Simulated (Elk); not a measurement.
# Calculated records

## CdS (Hawleyite): optical spectrum from first principles

Symmetry: F-43m, No. 216, cubic system. Conventional cell: a = 5.833 Å, b = 5.833 Å, c = 5.833 Å, α = 90.00°, β = 90.00°, γ = 90.00°. Nearest to Cd lie 4 S at 2.53 Å. Nearest to S lie 4 Cd at 2.53 Å. Farther neighbours and most contacts between anions are not listed.

```xyz
2
Lattice="0.0000 2.9165 2.9165 2.9165 0.0000 2.9165 2.9165 2.9165 0.0000" Properties=species:S:1:pos:R:3 pbc="T T T"
Cd    0.0000    0.0000    0.0000
S     4.3748    4.3748    4.3748
```

```
method                                                                                                             : DFT, mBJ, all-electron APW+lo, Dirac cores, scalar-relativistic bands with second-variational spin-orbit coupling, independent-particle optical response without local fields
program                                                                                                            : Elk 11.2.3 (patched build)
settings                                                                                                           : TB-mBJ, response mesh 9×9×9, line width 0.15 eV, RK_max 7, spin orbit on
cost                                                                                                               : 1 run, 3.7 s in all on 4 threads of Arm Neoverse V1, shared host (the runs of this entry)
notes                                                                                                              : The program’s warnings: chksvso. TB-mBJ gaps from this build of Elk lie 0.1 to 0.25 eV off published all-electron values in test cases. Excitons and phonon-assisted transitions are missing, and so are local fields.
electronic dielectric constant ε∞, mean over x, y and z (by symmetry where fewer were run) (independent particles) : 4.35
main peak of Im epsilon, first axis                                                                                : 7.08 eV
```

At this level (TB-mBJ, independent particles) CdS has ε∞ = 4.35 and n = 2.10 at 1550 nm, and Im ε peaks at 7.1 eV. Distinct maxima of Im ε, read by a parabola through the highest points, lie at 5.34 eV (4.7), 6.41 eV (6.4), 7.08 eV (8.1) and 8.47 eV (7.3).

[Machine, clock and banner lines and Python warnings are left out of the logs.]

[Logs are printed without paths, hosts, clocks, repeated set-up lines and the standing remarks that a program may print on its own settings, such as how far it seeks lower states.]

[Hosts, paths, dates, database ids (printed as entryN), source tags and the programs' standing remarks are cut or masked in the printed files.]
